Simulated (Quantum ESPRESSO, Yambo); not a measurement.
Four G0W0 runs on MgO (Fm-3m).

```xyz
2
Lattice="0.0000 2.0970 2.0970 2.0970 0.0000 2.0970 2.0970 2.0970 0.0000" Properties=species:S:1:pos:R:3 pbc="T T T"
Mg    0.0000    0.0000    0.0000
O     2.0970    2.0970    2.0970
```

The cell and positions are those that the Materials Project relaxed with its own functionals (PBE, PBE+U or r2SCAN), kept fixed.

Program: Yambo 5.3.0; PBE start, 4×4×4 mesh, Godby-Needs plasmon pole.

| bands | screening cutoff (eV) | gap on the mesh (eV) |
| --- | --- | --- |
| 63 | 210.9 | 7.123 |
| 225 | 210.9 | 7.244 |
| 63 | 353.7 | 7.127 |

**Question.** If the two steps added up, what gap would 225 bands at 353.7 eV give? Do they add up?

From the first row, the second adds +0.121 eV and the third +0.004 eV, so the sum predicts 7.123 +0.121 +0.004 = 7.248 eV. The run gave 7.262 eV, +0.014 eV from that. The steps nearly add up here.

Limits: not at the basis limit; coarse k mesh.

Measured cost of this study's runs, whether or not they are used above (PBE, MgO, 2 atoms, cutoff 76 Ry), all on 4 MPI ranks of Arm Neoverse V1, shared host:

| program | run | k-mesh | bands | wall time |
| --- | --- | --- | --- | --- |
| Quantum ESPRESSO's pw.x | SCF | 8×8×8 | – | 2.2 s |
| Quantum ESPRESSO's pw.x | states at fixed density | 4×4×4 | 225 | 7.9 s |

Each time is that of one step. Some steps read the files of earlier runs, which need not all be listed here.

[Paths, hosts, dates, memory and timing lines, banners, echoed tables and standing remarks are left out of the program output.]

[Logs are printed without paths, hosts, clocks, repeated set-up lines and the standing remarks that a program may print on its own settings, such as how far it seeks lower states.]

[Runs of the session that timed out or met a known fault of the program may be left out.]

[Hosts, paths, dates, database ids (printed as entryN), source tags and the programs' standing remarks are cut or masked in the printed files.]

[This study's Quantum ESPRESSO runs used version 7.5.]
